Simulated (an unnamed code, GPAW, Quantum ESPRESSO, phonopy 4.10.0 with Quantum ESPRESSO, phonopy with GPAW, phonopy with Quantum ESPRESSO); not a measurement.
## MgO (P-6m2): phonons from several programs

Aim: the phonons of MgO (P-6m2) from the forces of several programs and bases.

Method: DFT LDA, plane waves, GBRV ultrasoft pseudopotentials (first level), in Quantum ESPRESSO 7.5.

**1. Set-up**

It takes space group P-6m2 (No. 187, hexagonal). Conventional cell: a = 2.938 Å, b = 2.938 Å, c = 2.680 Å, α = 90.00°, β = 90.00°, γ = 120.00°. Nearest to Mg lie 6 O at 2.16 Å. Nearest to O lie 6 Mg at 2.16 Å. Farther neighbours and most contacts between anions are not listed.

**2. A first look**

A cheap run with smearing and empty bands tells whether the crystal has a gap, which sets the smearing width and the k meshes later on.

This step: DFT LDA, scalar-relativistic, plane waves, PAW; PAW set soft_1 (unnamed code).

input.yaml

```yaml
crystal:
  lattice:
    - [2.9380209, 0.0, 0.0]
    - [-1.46901045, 2.54440074, 0.0]
    - [0.0, 0.0, 2.67968]
  atoms:
    - { symbol: Mg, position: [0.0, 0.0, 0.0] }
    - { symbol: O, position: [0.33333333, 0.66666667, 0.5] }
kpoints:
  mp_grid: { grid: [9, 9, 6] }
hamiltonian:
  xc: lda
  pseudopotentials: { kind: paw, paw: { folder: soft_1 }, xc_functional: pbe }
scf:
  occupations: { method: gaussian, width: 0.1 }
output:
  forces: true
  stress: true
  eigenvalues: true
```

Command:

```sh
$ dft run input.yaml --threads 4 --pin off --max-ram 9216MiB --backend cpu --events-out ev --progress --plain --runs-dir out
```

Numbers of over 12 decimals in the logs are rounded to 6 here.

The program printed:

```text
Engine: dft, aarch64-unknown-linux-gnu
Pseudopotentials: kind: paw
Pseudopotential: Mg, paw, valence charge 10, recommended cutoff 420 eV (normal), soft_1/Mg.paw
Pseudopotential: O, paw, valence charge 6, recommended cutoff 420 eV (normal), soft_1/O.paw
Functional definition: SPW92
  exchange = slater_x
  correlation = pw_c
Crystal: 2 atoms, lattice volume = 20.032 Å³
Basis set: ecut = 420 eV, 393 PW (Γ)
Bands: 12, of which v1, the nominal top of the filled ones, is band 8 counted from 1 (7 counted from 0)
Symmetry: 12 space group operations
Space group: P-6m2 (ITA 187), of the structure as read, at distance tolerance 2.7e-5 Å
k-points: 48 of 486 (time reversal used)
Non-local potential: Mg, projectors of the file, l = 0: 3, l = 1: 2, l = 2: 1
Non-local potential: O, projectors of the file, l = 0: 2, l = 1: 2, l = 2: 1
[...]
E_ewald      = -1252.775853
  E_core_change = 0.247401  (= ΣΔE_core)
  E_smearing   = -0.000000  (= −TS)
  E_closure    = 0.000000  (closes the sum)
  Σ components = -2459.318134   (vs F -2459.318134, Δ=0.00e0)
--- Forces (eV/Å), atoms counted from 1 ---
  atom   1  Mg     0.00000000    -0.00000000    -0.00000000
  atom   2  O     -0.00000000     0.00000000     0.00000000
  max |Σ_I F_I| component: 6.94e-17 eV/Å
--- Stress (GPa, compression-positive) ---
       -8.824232      -0.000000       0.000000
       -0.000000      -8.824232       0.000000
        0.000000       0.000000     -10.071199
  P = ⅓ Tr σ = -9.2399 GPa (-92.399 kbar)
--- Band table (eV; the first three rows and the last of 48) ---
  k-point 0: bands = [... 4 lower, -9.6927, 6.8674, 6.8674, 7.0646, 10.4203, 19.1163, 22.7771, 22.7771]
  k-point 1: bands = [... 4 lower, -9.4394, 5.3461, 6.9890, 6.9890, 11.7236, 19.2283, 23.1315, 23.1315]
  k-point 2: bands = [... 4 lower, -8.8672, 3.0404, 7.2447, 7.2447, 13.7108, 18.1782, 24.0908, 24.0908]
  k-point 47: bands = [... 4 lower, -7.7202, 3.9378, 4.9561, 4.9857, 13.6488, 17.6967, 20.6529, 22.0147]
[key lines of the parts left out:]
SCF converged after 6 iterations
Free energy (F): -2459.318134 eV
Fermi energy:    8.947021 eV
```

Elapsed: 0.48 s, on 4 threads of Arm Neoverse V1, shared host; peak memory 0.25 GiB.

Numbers from this step:

| Item | Value |
| --- | --- |
| pressure | -9.240 GPa |
| gap on the k-mesh | 2.949 eV |
| volume per atom | 10.02 Å³ |

A gap of 2.9 eV opens on this mesh, so the crystal is taken as an insulator; the start stands at -9.2 GPa.

**3. The level's own cell, Quantum ESPRESSO LDA**

A level has its own equilibrium cell, which is sought here; levels that aren't relaxed below take the first one's cell. Plane waves with GBRV ultrasoft potentials: the basis doesn't move with the atoms and converges with the cutoff.

This step: DFT LDA, plane waves, GBRV ultrasoft pseudopotentials (Quantum ESPRESSO 7.5).

relax.py

```python
import os
import numpy as np
from ase.io import read, write
from ase.calculators.espresso import Espresso, EspressoProfile
from ase.constraints import FixSymmetry
from ase.optimize import BFGS
from ase.filters import FrechetCellFilter

def calculator(label):
    return Espresso(profile=EspressoProfile(command='mpirun -n 4 pw.x -nk 4', pseudo_dir=os.path.abspath('pseudo')), directory=label,
                    pseudopotentials={'Mg': 'Mg.upf', 'O': 'O.upf'}, kpts=(10, 10, 8),
                    input_data=dict(ecutwfc=61.0, ecutrho=366.0, occupations='smearing', smearing='gaussian', degauss=0.002, conv_thr=1e-10,
                                    mixing_beta=0.7, electron_maxstep=200, tprnfor=True, tstress=True))

atoms = read('POSCAR')
atoms.set_constraint(FixSymmetry(atoms, symprec=1e-3))
atoms.calc = calculator('relax')
opt = BFGS(FrechetCellFilter(atoms), trajectory='relax.traj')
if not opt.run(fmax=0.002, steps=80):
    raise RuntimeError('relaxation not converged')
print('cell', atoms.cell.cellpar().round(4), 'volume per atom', round(atoms.get_volume() / len(atoms), 4))
```

POSCAR

```
Mg O 
 1.0000000000000000
     2.9380209000000002    0.0000000000000000    0.0000000000000000
    -1.4690104500000001    2.5444007399999999    0.0000000000000000
     0.0000000000000000    0.0000000000000000    2.6796799999999998
 Mg  O  
   1   1
Direct
  0.0000000000000000  0.0000000000000000  0.0000000000000000
  0.3333333300000000  0.6666666700000000  0.5000000000000000
```

Command:

```sh
$ python relax.py
```

The program printed:

```text
[clock times left out]
Step          Energy          fmax
BFGS:    0    -2143.857276        0.616774
BFGS:    1    -2143.869727        0.486895
BFGS:    2    -2143.893813        0.123774
BFGS:    3    -2143.894099        0.060930
BFGS:    4    -2143.894218        0.028005
BFGS:    5    -2143.894284        0.006759
BFGS:    6    -2143.894281        0.001551
cell [  2.873    2.873    2.6259  90.      90.     120.    ] volume per atom 9.385
```

Relaxation path:

| step | energy less that of the first step (eV) | volume (Å³) |
| --- | --- | --- |
| 1 | 0.0000 | 20.03 |
| 2 | -0.0125 | 19.79 |
| 3 | -0.0365 | 18.72 |
| 4 | -0.0368 | 18.78 |
| 5 | -0.0369 | 18.79 |
| 6 | -0.0370 | 18.78 |
| 7 | -0.0370 | 18.77 |

| conventional cell, symmetrised | before | after | change |
| --- | --- | --- | --- |
| a (Å) | 2.938 | 2.873 | -2.2 % |
| b (Å) | 2.938 | 2.873 | -2.2 % |
| c (Å) | 2.680 | 2.626 | -2.0 % |
| volume (Å³/atom) | 10.02 | 9.38 | -6.3 % |

Final coordinates:

```cif
data_structure
_symmetry_space_group_name_H-M 'P 1'
_symmetry_Int_Tables_number 1
_cell_length_a 2.8730
_cell_length_b 2.8730
_cell_length_c 2.6259
_cell_angle_alpha 90.000
_cell_angle_beta 90.000
_cell_angle_gamma 120.000
_cell_volume 18.77
loop_
_atom_site_label
_atom_site_type_symbol
_atom_site_fract_x
_atom_site_fract_y
_atom_site_fract_z
_atom_site_occupancy
Mg1 Mg 0.00000 0.00000 0.00000 1
O2 O 0.33333 0.66667 0.50000 1
```

Worked out from the results:

- volume per atom: 9.385 Å³

The cutoff is raised for this step, since the stress converges more slowly than the forces and a low one would shrink the cell.

**4. Displaced cells, Quantum ESPRESSO LDA (own cell)**

Moving one atom of a 2×2×2 supercell by 0.03 Å and reading all forces gives a row of force constants; symmetry keeps the number of cells small.

forces.py

```python
import os
import numpy as np
from ase.io import read, write
from ase.calculators.espresso import Espresso, EspressoProfile
from glob import glob

def calculator(label):
    return Espresso(profile=EspressoProfile(command='mpirun -n 4 pw.x -nk 4', pseudo_dir=os.path.abspath('pseudo')), directory=label,
                    pseudopotentials={'Mg': 'Mg.upf', 'O': 'O.upf'}, kpts=(5, 5, 4),
                    input_data=dict(ecutwfc=45.0, ecutrho=270.0, occupations='smearing', smearing='gaussian', degauss=0.002, conv_thr=1e-10,
                                    mixing_beta=0.7, electron_maxstep=200, tprnfor=True, tstress=False))

forces = []
for name in sorted(glob('POSCAR-*')):
    atoms = read(name, format='vasp')
    atoms.calc = calculator(name.replace('POSCAR', 'disp'))
    forces.append(atoms.get_forces())
    print(name, 'energy', round(atoms.get_potential_energy(), 6), 'eV  largest force', round(float(abs(forces[-1]).max()), 5), 'eV/A', flush=True)
np.save('forces.npy', np.array(forces))
```

POSCAR

```
Mg O 
 1.0000000000000000
     2.8729710171265288    0.0000000000000000    0.0000000000000000
    -1.4364855085632644    2.4880658851679915    0.0000000000000000
     0.0000000000000000    0.0000000000000000    2.6258550999999994
 Mg  O  
   1   1
Direct
  0.0000000000000000  0.0000000000000000  0.0000000000000000
  0.3333333333333333  0.6666666666666666  0.4999999999999999
```

displace.py

```python
import phonopy
from phonopy.interface.calculator import read_crystal_structure, write_supercells_with_displacements

cell, info = read_crystal_structure('POSCAR', interface_mode='vasp')
ph = phonopy.Phonopy(cell, supercell_matrix=[2, 2, 2], primitive_matrix='P')
ph.generate_displacements(distance=0.03)
write_supercells_with_displacements('vasp', ph.supercell, ph.supercells_with_displacements)
ph.save('phonopy_disp.yaml')
print(len(ph.supercells_with_displacements), 'displaced supercells of', len(ph.supercell), 'atoms')
```

Command:

```sh
$ python displace.py
$ python forces.py
```

The program printed:

```text
POSCAR-001 energy -17151.05271 eV  largest force 0.24452 eV/A
POSCAR-002 energy -17151.053272 eV  largest force 0.22634 eV/A
```

The largest force components lie between 0.23 and 0.24 eV/Å. The forces are taken at 45 Ry, well under the cutoff of the relaxation, so they carry a larger basis error.

**5. From forces to phonons, Quantum ESPRESSO LDA (own cell)**

Forces over shifts give the constants, symmetry fills in the rest, and the drift of the forces is removed so that the acoustic modes vanish at Γ. Only wavevectors that fit the supercell are exact.

phonons.py

```python
import numpy as np
import phonopy

ph = phonopy.load('phonopy_disp.yaml', produce_fc=False, is_nac=False)
f = np.load('forces.npy')
ph.forces = f - f.mean(axis=1, keepdims=True)
ph.produce_force_constants()
ph.symmetrize_force_constants()
ph.run_mesh([2, 2, 2], is_gamma_center=True)
for q, w, x in zip(ph.mesh.qpoints, ph.mesh.weights, ph.mesh.frequencies):
    print('q', np.round(q, 4), 'weight', w, 'THz', np.round(x, 3))
ph.run_mesh([15, 15, 15], is_gamma_center=True)
ph.run_thermal_properties(temperatures=[100, 300], cutoff_frequency=0.05)
for t, F, S, C in zip(*ph.thermal_properties.thermal_properties):
    print(f'T {t:.0f} K  F {F:.3f} kJ/mol  S {S:.3f} J/K/mol  Cv {C:.3f} J/K/mol')
```

Command:

```sh
$ python phonons.py
```

The program printed:

```text
q [0. 0. 0.] weight 1 THz [-0.    -0.     0.    10.386 10.386 10.742]
q [-0.5  0.   0. ] weight 3 THz [ 3.671  7.363  7.509 11.224 14.801 16.791]
q [ 0.   0.  -0.5] weight 1 THz [ 4.632  4.632  5.484  5.484 17.64  18.451]
q [-0.5  0.  -0.5] weight 3 THz [ 7.242  8.332 11.808 13.023 14.347 16.897]
T 100 K  F 12.711 kJ/mol  S 4.639 J/K/mol  Cv 10.920 J/K/mol
T 300 K  F 9.020 kJ/mol  S 32.472 J/K/mol  Cv 38.782 J/K/mol
```

Numbers from this step:

* share of modes beyond 3i cm⁻¹ on the dense interpolated mesh: 0
* lowest frequency on the path: 0 cm⁻¹
* highest optical zone-centre mode (no LO-TO term): 358.3 cm⁻¹
* lowest optical zone-centre mode: 346.4 cm⁻¹
* lowest mode on the q mesh (acoustic ones at the zone centre apart): 122.5 cm⁻¹

No LO-TO term; unit eigenvectors of the mass-weighted matrix. The modes at Γ (shares of kinetic energy by element, %):

| mode | frequency (cm⁻¹) | Mg % | O % |
| --- | --- | --- | --- |
| 1 | 0.0 | 60 | 40 |
| 2 | 0.0 | 60 | 40 |
| 3 | 0.0 | 60 | 40 |
| 4 | 346.4 | 40 | 60 |
| 5 | 346.4 | 40 | 60 |
| 6 | 358.3 | 40 | 60 |

Displacements in mode 4 (346.4 cm⁻¹), the largest set to 1:
```
Mg1  0.00 -0.66  0.00
O2   0.00  1.00  0.00
```

Displacements in mode 6 (358.3 cm⁻¹), the largest set to 1:
```
Mg1  0.00  0.00 -0.66
O2   0.00  0.00  1.00
```

Frequencies (cm⁻¹) at each irreducible wavevector; negative means imaginary. Frequencies by wavevector:

| q (fractions) | star | mode 1 | mode 2 | mode 3 | mode 4 | mode 5 | mode 6 |
| --- | --- | --- | --- | --- | --- | --- | --- |
| 0 0 0 | 1 | 0 | 0 | 0 | 346.4 | 346.4 | 358.3 |
| -0.5 0 0 | 3 | 122.5 | 245.6 | 250.5 | 374.4 | 493.7 | 560.1 |
| 0 0 -0.5 | 1 | 154.5 | 154.5 | 182.9 | 182.9 | 588.4 | 615.4 |
| -0.5 0 -0.5 | 3 | 241.6 | 277.9 | 393.9 | 434.4 | 478.6 | 563.6 |

Phonopy, no LO-TO term. Phonon branches along the path, in cm⁻¹:

| point | branch 1 | branch 2 | branch 3 | branch 4 | branch 5 | branch 6 |
| --- | --- | --- | --- | --- | --- | --- |
| Γ | 0 | 0 | 0 | 346 | 346 | 358 |
| halfway | 53 | 170 | 315 | 344 | 364 | 469 |
| M | 122 | 246 | 250 | 374 | 494 | 560 |
| halfway | 140 | 229 | 324 | 411 | 479 | 536 |
| K | 183 | 188 | 430 | 430 | 478 | 478 |
| halfway | 67 | 220 | 301 | 372 | 382 | 482 |
| Γ | 0 | 0 | 0 | 346 | 346 | 358 |
| halfway | 51 | 51 | 293 | 293 | 408 | 510 |
| A | 154 | 154 | 183 | 183 | 588 | 615 |
| halfway | 214 | 225 | 308 | 354 | 519 | 590 |
| L | 242 | 278 | 394 | 434 | 479 | 564 |
| halfway | 279 | 329 | 380 | 424 | 462 | 560 |
| H | 340 | 342 | 400 | 410 | 424 | 557 |
| halfway | 235 | 258 | 322 | 375 | 500 | 583 |
| A | 154 | 154 | 183 | 183 | 588 | 615 |
| jump to L | 242 | 278 | 394 | 434 | 479 | 564 |
| halfway | 240 | 332 | 334 | 421 | 453 | 519 |
| M | 122 | 246 | 250 | 374 | 494 | 560 |
| jump to H | 340 | 342 | 400 | 410 | 424 | 557 |
| halfway | 321 | 382 | 388 | 419 | 445 | 446 |
| K | 183 | 188 | 430 | 430 | 478 | 478 |

The phonon branches as a text plot (rows in cm⁻¹):

```
    603 |                       *****            ***
    577 |                      ***** ***       **  *
    551 |     ****                      *******  ** **  ****
    526 |    *       **             *                  *
    500 |      ** * *         **     *          *     *  ** *
    474 |   * *  * *   *              ****     *    **  *      **
    449 |         * **       *         *  ** **        *     **
    423 |  * *     * ** *             * *******     ****   **  **
    397 | *      *  * *  *    *      *  **  *  *    ***    *  *
    372 |   ***** *    **   *          *  ** ** *        ** ***
    346 |****        *   ****         *     * **       **  * *
    321 |   *           *    *      **    **    *     **
    295 |    *   *    **     **          *   *** *   *        *
    269 |     * *     * *      *    *  ** *     **  *   **     *
    244 |  *  ****   *             * *****     ** * *******    *
    218 |    *    *    * *      *  ****          *
    192 | *        **            ***              **            *
    167 |   *     * *             **               *     *
    141 |        *      *   *    *
    115 |  *  ***    **  *      *                         *
     90 | *  *                 *
     64 |*  *          *  *   *
     38 |* *            * *  *
     13 |**              ****
         Γ     M   K       Γ     A      L   H      A|L   M|H    K
```

The phonon density of states has structure finer than the step of the table below, so its rows give means over 20 cm⁻¹, whole bins alone (the curve runs from -10 to 643 cm⁻¹). Peaks (cm⁻¹: height): Mg 183.0: 0.00554, 236.4: 0.0129, 281.6: 0.0110, 367.9: 0.0124; O 183.0: 0.0033, 367.9: 0.012, 462.3: 0.0108, 556.8: 0.0068.

Phonopy on the run's constants, 21x21x21 mesh, Gaussian sigma 4.7 cm-1. Table of phonon density of states by wavenumber; means over each step; values in 1/cm⁻¹/cell:

| wavenumber (cm⁻¹) | Mg | O |
| --- | --- | --- |
| 0 | 5.3e-5 | 3.5e-5 |
| 20 | 1.6e-4 | 1.1e-4 |
| 40 | 3.1e-4 | 2.2e-4 |
| 60 | 5.2e-4 | 3.7e-4 |
| 80 | 0.00111 | 8.1e-4 |
| 100 | 0.00161 | 0.00120 |
| 120 | 0.00198 | 0.00152 |
| 140 | 0.00206 | 0.00168 |
| 160 | 0.00325 | 0.00242 |
| 180 | 0.00428 | 0.00271 |
| 200 | 0.00395 | 0.00199 |
| 220 | 0.00642 | 0.00280 |
| 240 | 0.0114 | 0.00467 |
| 260 | 0.00773 | 0.00428 |
| 280 | 0.00955 | 0.00616 |
| 300 | 0.00770 | 0.00692 |
| 320 | 0.00880 | 0.00791 |
| 340 | 0.00866 | 0.00899 |
| 360 | 0.0111 | 0.0112 |
| 380 | 0.0115 | 0.00979 |
| 400 | 0.0103 | 0.00802 |
| 420 | 0.00936 | 0.00772 |
| 440 | 0.00797 | 0.00778 |
| 460 | 0.00710 | 0.0100 |
| 480 | 0.00477 | 0.00855 |
| 500 | 0.00297 | 0.00849 |
| 520 | 0.00232 | 0.00689 |
| 540 | 0.00168 | 0.00602 |
| 560 | 9.2e-4 | 0.00613 |
| 580 | 3.7e-4 | 0.00298 |
| 600 | 6.6e-5 | 0.00144 |
| 620 | 4.4e-6 | 2.1e-4 |

The lowest mode on the 2×2×2 mesh, acoustic ones at Γ apart, lies at 122 cm⁻¹.

**6. The level's own cell, GPAW LDA**

A level has its own equilibrium cell, which is sought here; levels that aren't relaxed below take the first one's cell. Plane waves don't move with the atoms and converge with the cutoff; the PAW setups add fixed atomic parts.

This step: DFT LDA, scalar-relativistic, plane waves, GPAW PAW setups (GPAW 26.7.0).

relax.py

```python
import os
import numpy as np
from ase.io import read, write
from gpaw import GPAW, PW, FermiDirac
from ase.constraints import FixSymmetry
from ase.optimize import BFGS
from ase.filters import FrechetCellFilter

def calculator(label):
    return GPAW(mode=PW(850), xc='LDA', kpts={'size': (10, 10, 8), 'gamma': True}, occupations=FermiDirac(0.01),
                convergence={'forces': 1e-4, 'density': 1e-7}, maxiter=200, txt=label + '.txt')

atoms = read('POSCAR')
atoms.set_constraint(FixSymmetry(atoms, symprec=1e-3))
atoms.calc = calculator('relax')
opt = BFGS(FrechetCellFilter(atoms), trajectory='relax.traj')
if not opt.run(fmax=0.002, steps=80):
    raise RuntimeError('relaxation not converged')
print('cell', atoms.cell.cellpar().round(4), 'volume per atom', round(atoms.get_volume() / len(atoms), 4))
```

POSCAR is that of step 4.

Command:

```sh
$ mpirun -n 4 gpaw python relax.py
```

The program printed:

```text
[clock times left out]
Step          Energy          fmax
BFGS:    0      -12.892809        0.002119
BFGS:    1      -12.892809        0.001707
cell [  2.873    2.873    2.6258  90.      90.     120.    ] volume per atom 9.3852
cell [  2.873    2.873    2.6258  90.      90.     120.    ] volume per atom 9.3852
cell [  2.873    2.873    2.6258  90.      90.     120.    ] volume per atom 9.3852
cell [  2.873    2.873    2.6258  90.      90.     120.    ] volume per atom 9.3852
```

Little changed from the start: no atom moved by 0.005 Å and no cell edge by 0.1 %.

Its volume is that of the first level within 0.05 %. The cutoff is raised for this step, since the stress converges more slowly than the forces and a low one would shrink the cell.

**7. Displaced cells, GPAW LDA (own cell)**

forces.py

```python
import os
import numpy as np
from ase.io import read, write
from gpaw import GPAW, PW, FermiDirac
from glob import glob
from ase.parallel import parprint, world

def calculator(label):
    return GPAW(mode=PW(650), xc='LDA', kpts={'size': (5, 5, 4), 'gamma': True}, occupations=FermiDirac(0.01),
                convergence={'forces': 1e-4, 'density': 1e-7}, maxiter=200, txt=label + '.txt')

forces = []
for name in sorted(glob('POSCAR-*')):
    atoms = read(name, format='vasp')
    atoms.calc = calculator(name.replace('POSCAR', 'disp'))
    forces.append(atoms.get_forces())
    parprint(name, 'energy', round(atoms.get_potential_energy(), 6), 'eV  largest force', round(float(abs(forces[-1]).max()), 5), 'eV/A', flush=True)
if world.rank == 0:
    np.save('forces.npy', np.array(forces))
```

POSCAR

```
Mg O 
 1.0000000000000000
     2.8730144754966509    0.0000000000000000    0.0000000000000000
    -1.4365072127483254    2.4881035356542811    0.0000000000000000
     0.0000000000000000    0.0000000000000000    2.6258455999999999
 Mg  O  
   1   1
Direct
  0.0000000000000000  0.0000000000000000  0.0000000000000000
  0.3333333333333333  0.6666666666666666  0.5000000000000000
```

displace.py is that of step 4.

Command:

```sh
$ python displace.py
$ mpirun -n 4 gpaw python forces.py
```

The program printed:

```text
POSCAR-001 energy -102.849864 eV  largest force 0.24424 eV/A
POSCAR-002 energy -102.850464 eV  largest force 0.22412 eV/A
```

Worked out from the results:

```
net force left over, by displaced cell : 0, 1.30e-4 eV/Å
```

The largest force components lie between 0.22 and 0.24 eV/Å. The forces are taken at 650 eV, well under the cutoff of the relaxation, so they carry a larger basis error.

(Continued in part 2 of 2.)

[Host names and launcher messages were left out of these logs when they were recorded.]

[Logs are printed without paths, hosts, clocks, repeated set-up lines and the standing remarks that a program may print on its own settings, such as how far it seeks lower states.]

[Hosts, paths, dates, database ids (printed as entryN), source tags and the programs' standing remarks are cut or masked in the printed files.]
